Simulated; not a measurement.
# SnF4 (I4/mmm): band gap by G0W0 on PBE

Aim: the quasiparticle gap of SnF4 (I4/mmm), starting from PBE.

Calculated with an electronic-structure code; PBE, then G0W0 on it, plane waves, PAW.

This is a report of a sequence of runs, with most program output left out.

In doubt: masses and optical values from hybrid runs of this build are listed as unsure (in some of the runs), which bears on the screening that GW takes from such a start.

## (1) Set-up

The structure is tetragonal, space group I4/mmm (No. 139). Conventional cell: a = 4.050 Å, b = 4.050 Å, c = 7.930 Å, α = 90.00°, β = 90.00°, γ = 90.00°. Sn has 6 F at 1.88 to 2.02 Å nearest. Nearest to F lie 1 Sn at 1.88 Å. F has 2 Sn at 2.02 Å nearest. Farther neighbours and most contacts between anions are not listed.

The cell and positions come from the Crystallography Open Database and are kept as given unless a step says otherwise. The default PAW set here is soft_2. Its files were made with PBE.

## (2) Bands along the symmetry lines

Levels along a band path and on the mesh show where this functional puts the band edges.

This step: DFT, PBE, plane waves, PAW.

Input file input.yaml:

```yaml
crystal:
  lattice:
    - [-2.025, 2.025, 3.965]
    - [2.025, -2.025, 3.965]
    - [2.025, 2.025, -3.965]
  atoms:
    - { symbol: Sn, position: [0.0, 0.0, 0.0] }
    - { symbol: F, position: [0.237, 0.237, 0.0] }
    - { symbol: F, position: [0.763, 0.763, 0.0] }
    - { symbol: F, position: [0.5, 0.0, 0.5] }
    - { symbol: F, position: [0.0, 0.5, 0.5] }
kpoints:
  mp_grid: { grid: [8, 8, 8] }
  band_path:
    path:
      - [[0.0, 0.0, 0.0], [1.140690938107e-17, -1.140690938107e-17, 0.5], [0.25, 0.25, 0.25], [1.330369694729e-17, 0.5, -1.330369694729e-17], [0.0, 0.0, 0.0], [0.5, 0.5, -0.5], [0.3152084204634, 0.6847915795366, -0.3152084204634]]
      - [[-0.3152084204634, 0.3152084204634, 0.3152084204634], [0.0, 0.0, 0.0]]
      - [[1.140690938107e-17, -1.140690938107e-17, 0.5], [-0.1304168409268, 0.1304168409268, 0.5]]
      - [[0.5, 0.5, -0.1304168409268], [0.5, 0.5, -0.5]]
    npoints: 10
hamiltonian:
  xc: pbe
scf:
  occupations: { method: fermi_dirac, width: 0.02 }
  n_extra_bands: 5
output:
  forces: true
  stress: true
  eigenvalues: true
  write_density: true
  write_potential: true
  elf: true
  volumetric_format: npy
```

The run is started by

```sh
dft run input.yaml --threads 3 --pin off --max-ram 64512MiB --backend cuda --events-out ev --progress --plain --runs-dir out --devices 1 --max-vram 24GiB  # rebuilt from the run's record
```

Run time: 11 s. Hardware: 1 × NVIDIA H100 80GB HBM3 (shared by 3 runs) with 3 threads of AMD EPYC 7R13 (Zen 3), shared host; peak memory 0.97 GiB.

Numbers from this step:

```yaml
pressure: 8.460 GPa
filled_bands: 21
gap: 3.561 eV
valence_top_at: X
conduction_bottom_at: Γ
least_direct_gap: 3.799 eV
```

Over mesh and path the gap is 3.561 eV, from k = (0.000, 0.000, 0.500) to k = Γ. The least direct gap found is 3.799 eV, at k = Γ. The pressure in this cell is 8 GPa; the cell is kept.

The electronic bands at the labelled points (eV, zero at the top of the highest nominally filled band):

| point | band 18 | band 19 | band 20 | band 21 | band 22 | band 23 | band 24 | band 25 |
| --- | --- | --- | --- | --- | --- | --- | --- | --- |
| Γ | -1.20 | -1.20 | -0.24 | -0.24 | 3.56 | 11.81 | 12.87 | 12.87 |
| halfway | -1.05 | -0.83 | -0.63 | -0.23 | 5.26 | 10.90 | 11.54 | 12.67 |
| X | -0.95 | -0.62 | -0.28 | 0.00 | 7.99 | 8.94 | 9.54 | 11.37 |
| halfway | -1.02 | -0.78 | -0.21 | -0.03 | 7.99 | 9.03 | 9.45 | 11.35 |
| P | -1.11 | -1.11 | -0.10 | -0.10 | 7.99 | 9.24 | 9.24 | 11.32 |
| halfway | -0.97 | -0.89 | -0.31 | -0.23 | 6.73 | 9.42 | 11.13 | 11.67 |
| N | -0.81 | -0.75 | -0.62 | -0.49 | 6.21 | 9.56 | 12.04 | 12.45 |
| halfway | -1.04 | -0.87 | -0.48 | -0.37 | 4.64 | 11.18 | 12.37 | 12.66 |
| Γ | -1.20 | -1.20 | -0.24 | -0.24 | 3.56 | 11.81 | 12.87 | 12.87 |
| halfway | -1.12 | -1.12 | -0.20 | -0.20 | 4.21 | 10.92 | 13.11 | 13.11 |
| M | -1.04 | -1.04 | -0.16 | -0.16 | 4.74 | 10.58 | 12.71 | 13.37 |
| halfway | -1.04 | -0.98 | -0.25 | -0.17 | 5.08 | 10.76 | 11.75 | 13.11 |
| S | -1.01 | -0.82 | -0.49 | -0.25 | 5.95 | 10.18 | 11.27 | 12.64 |
| jump to S0 | -1.01 | -0.82 | -0.49 | -0.25 | 5.95 | 10.18 | 11.27 | 12.64 |
| halfway | -0.98 | -0.72 | -0.70 | -0.45 | 4.99 | 10.82 | 12.52 | 12.89 |
| Γ | -1.20 | -1.20 | -0.24 | -0.24 | 3.56 | 11.81 | 12.87 | 12.87 |
| jump to X | -0.95 | -0.62 | -0.28 | 0.00 | 7.99 | 8.94 | 9.54 | 11.37 |
| halfway | -1.01 | -0.61 | -0.31 | -0.01 | 7.61 | 9.32 | 9.69 | 11.36 |
| R | -1.17 | -0.59 | -0.38 | -0.02 | 6.99 | 9.94 | 10.11 | 11.30 |
| jump to G | -1.17 | -0.59 | -0.38 | -0.02 | 6.99 | 9.94 | 10.11 | 11.30 |
| halfway | -1.15 | -0.81 | -0.36 | -0.11 | 5.38 | 10.88 | 11.60 | 12.03 |
| M | -1.04 | -1.04 | -0.16 | -0.16 | 4.74 | 10.58 | 12.71 | 13.37 |

Electrostatic potential energy in the ac plane of the conventional cell at fractional y = 0.000, with atoms of Sn and F within 0.2 Å of it. With pseudopotentials it is smooth inside the atoms' cores, unlike the true potential.

Values in eV, 24 rows by 14 columns, each cell a mean:
```
 12  10  -7 -11  -2 -20 -36 -38 -32 -10  -4 -13   1  12
  2  -7 -13  -5   3   1 -12 -16  -6   4   1 -10 -12  -2
-12 -10  -4   3   7   9  10   9   9   8   5   1  -7 -12
-17  -6   4   7   9  10  11  11  11  10   9   6   1 -12
-38 -29  -3  10  11  11  12  12  12  11  11   7 -15 -35
-38 -33  -9  11  12  12  12  12  12  12  11   6 -21 -37
-34 -24   1  11  12  12  12  12  12  12  12  10 -10 -29
 -3   5  11  12  12  12  12  11  12  12  12  11   9   1
 11  11  12  12  11  11  11  11  11  11  11  12  11  11
 12  12  11  11  10   9   4   1   7  10  11  11  11  12
 11  11  11  11   9  -7 -27 -31 -20   2  10  11  11  11
 11  11  11  10   5 -22 -37 -39 -34 -10   9  11  11  11
 11  11  11  10   7 -17 -35 -37 -30  -5  10  11  11  11
 11  11  11  11  10   4 -11 -16  -5   8  10  11  11  11
 11  11  11  11  11  10  10  10  10  11  11  11  11  11
  9  10  11  12  12  11  11  11  11  11  12  11  11  10
-22  -9   7  11  12  12  12  12  12  12  12  11   1 -16
-37 -30  -6  11  12  12  12  12  12  12  12   7 -18 -35
-39 -33  -8  10  11  12  12  12  12  12  11   6 -20 -37
-32 -18   2   9  10  11  11  11  11  11  10   8  -5 -26
 -9  -4   2   6   8  10  10  10  10   9   7   4   0  -7
-11 -13 -10  -1   5   7   4   1   6   7   3  -5 -12 -12
 12   4 -12  -9   1 -10 -28 -32 -22  -2  -2 -13  -6   9
 12  12  -3 -13  -5 -26 -38 -39 -36 -16  -5 -13   6  12
```
Columns run along a (4.0 Å; values clipped at the 3rd and 97th percentile), rows up along c (7.9 Å), edges of the conventional cell, whose origin can differ from the input's. Atoms in or near the plane, at fractional coordinates: Sn at (0.00, 0.00), F at (0.00, 0.24), F at (0.00, 0.76), F at (0.50, 0.50), F at (0.50, 0.00).

ELF in the ac plane of the conventional cell at fractional y = 0.000, with atoms of Sn and F within 0.2 Å of it. It is the smooth field of the valence electrons, not physical close to the nuclei.

Values, 24 rows by 14 columns, each cell a mean:
```
0.01 0.04 0.15 0.17 0.44 0.75 0.72 0.65 0.74 0.67 0.26 0.17 0.10 0.02
0.09 0.14 0.18 0.13 0.30 0.64 0.78 0.79 0.74 0.52 0.18 0.15 0.17 0.11
0.25 0.24 0.19 0.10 0.11 0.32 0.54 0.59 0.46 0.23 0.09 0.14 0.22 0.25
0.65 0.62 0.49 0.23 0.05 0.06 0.15 0.19 0.12 0.05 0.11 0.35 0.56 0.64
0.62 0.74 0.74 0.48 0.13 0.02 0.01 0.02 0.02 0.05 0.27 0.62 0.76 0.69
0.53 0.74 0.80 0.60 0.21 0.03 0.00 0.00 0.01 0.07 0.38 0.72 0.80 0.66
0.74 0.80 0.77 0.51 0.15 0.02 0.01 0.01 0.01 0.04 0.28 0.66 0.80 0.78
0.75 0.70 0.55 0.23 0.04 0.03 0.06 0.07 0.04 0.02 0.08 0.37 0.63 0.73
0.43 0.34 0.17 0.04 0.07 0.21 0.35 0.39 0.30 0.13 0.03 0.07 0.24 0.40
0.08 0.04 0.02 0.07 0.31 0.58 0.72 0.74 0.68 0.49 0.18 0.03 0.02 0.06
0.01 0.01 0.04 0.25 0.61 0.78 0.78 0.77 0.81 0.74 0.47 0.12 0.02 0.01
0.00 0.01 0.08 0.38 0.72 0.80 0.67 0.56 0.75 0.80 0.60 0.22 0.03 0.00
0.00 0.01 0.06 0.34 0.69 0.81 0.74 0.66 0.77 0.78 0.56 0.19 0.03 0.00
0.02 0.01 0.02 0.14 0.49 0.72 0.79 0.80 0.77 0.65 0.33 0.07 0.01 0.02
0.22 0.14 0.05 0.03 0.15 0.39 0.57 0.60 0.51 0.30 0.08 0.03 0.09 0.19
0.62 0.55 0.34 0.09 0.03 0.07 0.16 0.20 0.13 0.05 0.04 0.20 0.44 0.59
0.78 0.79 0.70 0.38 0.08 0.01 0.01 0.02 0.01 0.03 0.19 0.54 0.75 0.79
0.63 0.78 0.80 0.59 0.19 0.03 0.00 0.00 0.01 0.06 0.36 0.71 0.81 0.72
0.54 0.73 0.78 0.56 0.19 0.03 0.01 0.01 0.01 0.06 0.34 0.69 0.79 0.66
0.70 0.72 0.64 0.36 0.09 0.03 0.05 0.07 0.04 0.03 0.17 0.50 0.70 0.73
0.44 0.41 0.32 0.14 0.07 0.17 0.33 0.39 0.26 0.10 0.07 0.21 0.35 0.43
0.15 0.18 0.17 0.11 0.21 0.50 0.70 0.74 0.65 0.37 0.12 0.14 0.19 0.17
0.03 0.08 0.17 0.16 0.39 0.71 0.77 0.76 0.78 0.63 0.22 0.17 0.14 0.05
0.00 0.03 0.13 0.17 0.47 0.74 0.64 0.55 0.71 0.70 0.28 0.17 0.08 0.01
```
Columns run along a (4.0 Å), rows up along c (7.9 Å), edges of the conventional cell, whose origin can differ from the input's. Atoms in or near the plane, at fractional coordinates: Sn at (0.00, 0.00), F at (0.00, 0.24), F at (0.00, 0.76), F at (0.50, 0.50), F at (0.50, 0.00).

## (3) G0W0 on the 6×6×6 mesh

G0W0 replaces the xc potential by a self-energy built once from the orbitals of the start. Levels are corrected in the window of bands that the input names, at points of the mesh.

This step: G0W0 on PBE, plane waves, PAW.

input.yaml, the sections that differ from step 2:

```yaml
kpoints:
  mp_grid: { grid: [6, 6, 6] }
scf:
  occupations: { method: fixed }
gw:
  n_empty_bands: 417
  ecut_chi: 200.0
  qp_bands: [v2, c2]
  qp_kpoints: band_edges
  screening: { model: contour_deformation }
# crystal, hamiltonian: as in step 2
# output: removed
```

Run time: 59 s. Hardware: 1 × NVIDIA H100 80GB HBM3 (shared by 3 runs) with 3 threads; peak memory 2.6 GiB.

This step gave:

* bands summed: 438
* RPA ε∞ on this mesh (eigenvalues): 2.362, 2.362, 2.362
* plane waves in the screening matrix: 429
* q-points in the mesh: 216
* G0W0 gap over the corrected points: 6.916 eV
* k of the valence top: 0, 0, -0.5
* k of the conduction bottom: 0, 0, 0
* starting gap on the mesh: 3.561 eV
* Z at the valence top: 0.7603
* Z at the conduction bottom: 0.8441
* least direct G0W0 gap over the corrected points: 7.145 eV

Over all 30 irreducible mesh points the G0W0 gap is 6.916 eV, from k = (0.000, 0.000, -0.500) to k = Γ. The PBE gap of this run on the mesh is 3.561 eV. The two states that bound the G0W0 gap lie that far apart at the start, so the correction of the gap is 6.916 − 3.561 = +3.355 eV. The start of this run differs from the step before in mesh (8×8×8 and 6×6×6). The program marks 2 of the 120 corrected levels as in doubt (energies apart), neither edge state among them.

Labels follow the order of the start: v1 is the top filled band, c1 the lowest empty one; levels that stay degenerate share a row, the window can cut a multiplet, doubted levels are not marked in this list, bands outside the window were not corrected, and the list may be a part of the corrected levels. The levels before and after the correction (eV, zero at the valence-band top of each column):

|  | conduction bottom | valence top |
| --- | --- | --- |
| Kohn-Sham | 3.56 | 0.00 |
| G0W0 | 6.92 | 0.00 |

|  | level | occupation | energy (eV) |
| --- | --- | --- | --- |
| Kohn-Sham | Γ v2-v1 | 2 | -0.238 |
| Kohn-Sham | Γ c1 | 0 | 3.561 |
| Kohn-Sham | Γ c2 | 0 | 11.806 |
| Kohn-Sham | (0 0 -0.5) v2 | 2 | -0.283 |
| Kohn-Sham | (0 0 -0.5) v1 | 2 | 0.000 |
| Kohn-Sham | (0 0 -0.5) c1 | 0 | 7.993 |
| Kohn-Sham | (0 0 -0.5) c2 | 0 | 8.940 |
| G0W0 | Γ v2-v1 | 2 | -0.228 |
| G0W0 | Γ c1 | 0 | 6.916 |
| G0W0 | Γ c2 | 0 | 14.974 |
| G0W0 | (0 0 -0.5) v2 | 2 | -0.293 |
| G0W0 | (0 0 -0.5) v1 | 2 | 0.000 |
| G0W0 | (0 0 -0.5) c1 | 0 | 12.034 |
| G0W0 | (0 0 -0.5) c2 | 0 | 12.342 |

The parts of the quasiparticle energy for the two states that bound the G0W0 gap, in eV on the run's own scale (QP = start + Σx + Σc − Vxc, with Σc at the quasiparticle energy):

| edge | k | band | start | Σx | Σc | Vxc | Z | QP |
| --- | --- | --- | --- | --- | --- | --- | --- | --- |
| valence top | (0.000, 0.000, -0.500) | 21 | 2.705 | −32.587 | 6.081 | −24.435 | 0.760 | 0.634 |
| conduction bottom | Γ | 22 | 6.266 | −14.877 | −3.032 | −19.193 | 0.844 | 7.550 |

## (4) Spin-orbit coupling

This run has two-component orbitals with spin-orbit coupling.

This step: DFT, PBE with spin-orbit coupling, plane waves, PAW.

input.yaml, the sections that differ from step 3:

```yaml
kpoints:
  mp_grid: { grid: [8, 8, 8] }
  band_path:
    path:
      - [0.0, 0.0, 0.0]
      - [0.0, 0.0, 0.5]
      - [0.25, 0.25, 0.25]
      - [0.0, 0.5, 0.0]
      - [0.5, 0.5, -0.5]
      - [0.3152084205, 0.6847915795, -0.3152084205]
      - [-0.3152084205, 0.3152084205, 0.3152084205]
      - [-0.1304168409, 0.1304168409, 0.5]
    npoints: 1
scf:
  occupations: { method: fixed }
  n_extra_bands: 10
magnetization:
  noncollinear: true
  spin_orbit: true
output:
  forces: true
  stress: true
  eigenvalues: true
# crystal, hamiltonian: as in step 3
# gw: removed
```

Elapsed: 5.7 s, on 1 × NVIDIA H100 80GB HBM3 (shared by 3 runs) with 3 threads; peak memory 0.99 GiB.

This step gave:

```
pressure             : 8.436 GPa
gap                  : 3.565 eV
valence top at       : X
conduction bottom at : Γ
least direct gap     : 3.782 eV
```

Over mesh and listed points the gap is 3.565 eV, from k = (0.000, 0.000, 0.500) to k = Γ. The least direct gap found is 3.782 eV, at k = Γ. The pressure in this cell is 8 GPa; the cell is kept. PBE+SOC against PBE: 3.565 − 3.561 = +0.004 eV, with the same mesh, set of files (read in its fully relativistic form for the spin-orbit run) and cutoff, and both edges at the same k points. The spin-orbit run sees mesh and listed points alone, so its gap is an upper bound: the coupling can move an edge off these points, and the change over the zone, its sign included where it is small, is not known.

## (5) Side by side

Each gap is the least one over the points named; times are wall times on shared hosts, not benchmarks. A G0W0 time includes the run's own self-consistent start. Runs with listed points see these and the mesh alone, so an edge that moves elsewhere is missed. Rows marked * are further runs, not shown as steps, whose inputs differ from the G0W0 step on the same start in the columns given; solver thresholds can differ too. Symmetry makes (0.000, 0.000, 0.500) and (0.000, 0.000, -0.500) one point.

| level | mesh | files, cutoff | bands summed, screening | points | gap (eV) | valence top | conduction bottom | least direct gap (eV) | time |
| --- | --- | --- | --- | --- | --- | --- | --- | --- | --- |
| PBE | 8×8×8 | soft_2 PAW, 420 eV | - | mesh and path | 3.561 | (0.000, 0.000, 0.500) | Γ | 3.799 | 11 s |
| PBE+SOC | 8×8×8 | soft_2 PAW, 420 eV | - | mesh and listed points | 3.565 | (0.000, 0.000, 0.500) | Γ | 3.782 | 5.7 s |
| G0W0@PBE* | 6×6×6 | soft_2 PAW, 420 eV | 168, 100 eV | all 30 irreducible mesh points | 6.907 | (0.000, 0.000, -0.500) | Γ | 7.138 | 24 s |
| G0W0@PBE | 6×6×6 | soft_2 PAW, 420 eV | 438, 200 eV | all 30 irreducible mesh points | 6.916 | (0.000, 0.000, -0.500) | Γ | 7.145 | 59 s |
| G0W0@PBE* | 6×6×6 | soft_2 PAW, 420 eV | 438, 200 eV, plasmon pole | all 30 irreducible mesh points | 7.069 | (0.000, 0.000, -0.500) | Γ | 7.314 | 2.7 min |

## (6) Summary of results

| Property | Result |
| --- | --- |
| PBE gap over mesh and path | 3.561 eV, from k = (0.000, 0.000, 0.500) to k = Γ |
| G0W0@PBE gap over all 30 irreducible mesh points | 6.916 eV, from k = (0.000, 0.000, -0.500) to k = Γ |
| PBE+SOC gap over mesh and listed points | 3.565 eV |
| GW settings | 6×6×6 mesh, 417 empty bands, screening to 200 eV |
| known limits | finite bands, screening cutoff and k mesh; no spin-orbit coupling in G0W0 |

In words: Over all 30 irreducible mesh points the G0W0 gap is 6.916 eV, from k = (0.000, 0.000, -0.500) to k = Γ. The PBE gap of this run on the mesh is 3.561 eV. The two states that bound the G0W0 gap lie that far apart at the start, so the correction of the gap is 6.916 − 3.561 = +3.355 eV. The valence state moves by 0.634 − 2.705 = −2.071 eV and the conduction state by 7.550 − 6.266 = +1.284 eV, on the run's own scale; with 168 bands the edge states move by −1.845 and +1.501 eV, so the split between the edges depends on the bands and cutoff. Both edges that PBE shows over mesh and path lie at k points where levels were corrected. Levels at other points were not corrected, so a lower G0W0 gap elsewhere in the zone is not ruled out. From 168 bands and 100 eV to 438 bands and 200 eV the gap moves by 6.916 − 6.907 = +0.009 eV; bands and screening cutoff rise together, so their parts are not told apart. Two runs can't test a law of convergence, so the limit is not known. With the plasmon pole model in place of the contour deformation model and all else as in the G0W0@PBE row with 438 bands, the gap differs by 7.069 − 6.916 = +0.153 eV. G0W0 on other starts in this series, not shown as steps and not all at these settings: 8.083 eV on HSE06 (6×6×6, soft_2 PAW, 438 bands, 200 eV) and 8.321 eV on PBE0 (6×6×6, soft_2 PAW, 438 bands, 200 eV). PBE+SOC against PBE: 3.565 − 3.561 = +0.004 eV, with the same mesh, set of files (read in its fully relativistic form for the spin-orbit run) and cutoff, and both edges at the same k points. The spin-orbit run sees mesh and listed points alone, so its gap is an upper bound: the coupling can move an edge off these points, and the change over the zone, its sign included where it is small, is not known. What spin-orbit coupling does to the G0W0 levels was not computed, so no sum with the G0W0 gap is formed. For the G0W0 step: the program marks 2 of the 120 corrected levels as in doubt (energies apart), neither edge state among them. The G0W0 runs are scalar-relativistic. No pair of G0W0 runs that differ in the mesh alone is shown (6×6×6 is a supercell whose nearest images lie 24 Å apart), so the error from the mesh is not known here. G0W0 is shown with one set of atomic data (soft_2 PAW), so the error from the files is not known here.

[Paths, hosts, dates, memory and timing lines, banners, echoed tables and standing remarks are left out of the program output.]

[Logs are printed without paths, hosts, clocks, repeated set-up lines and the standing remarks that a program may print on its own settings, such as how far it seeks lower states.]

[Runs of the session that timed out or met a known fault of the program may be left out.]

[Cells called generated may have been cut or substituted from an entry of the Crystallography Open Database or the Materials Project.]

[Hosts, paths, dates, database ids (printed as entryN), source tags and the programs' standing remarks are cut or masked in the printed files.]

[Where an RPA ε∞ is given, it is that of the G0W0 mesh and is not shown converged in it. Names of k-points follow the symmetry that the program found, which can be lower than the space group named. Band edges on a path are those of the sampled points; other points can move an edge, and change direct to indirect where valleys lie close.]

[Hybrid gaps are those of their k-mesh and are not shown converged in it.]
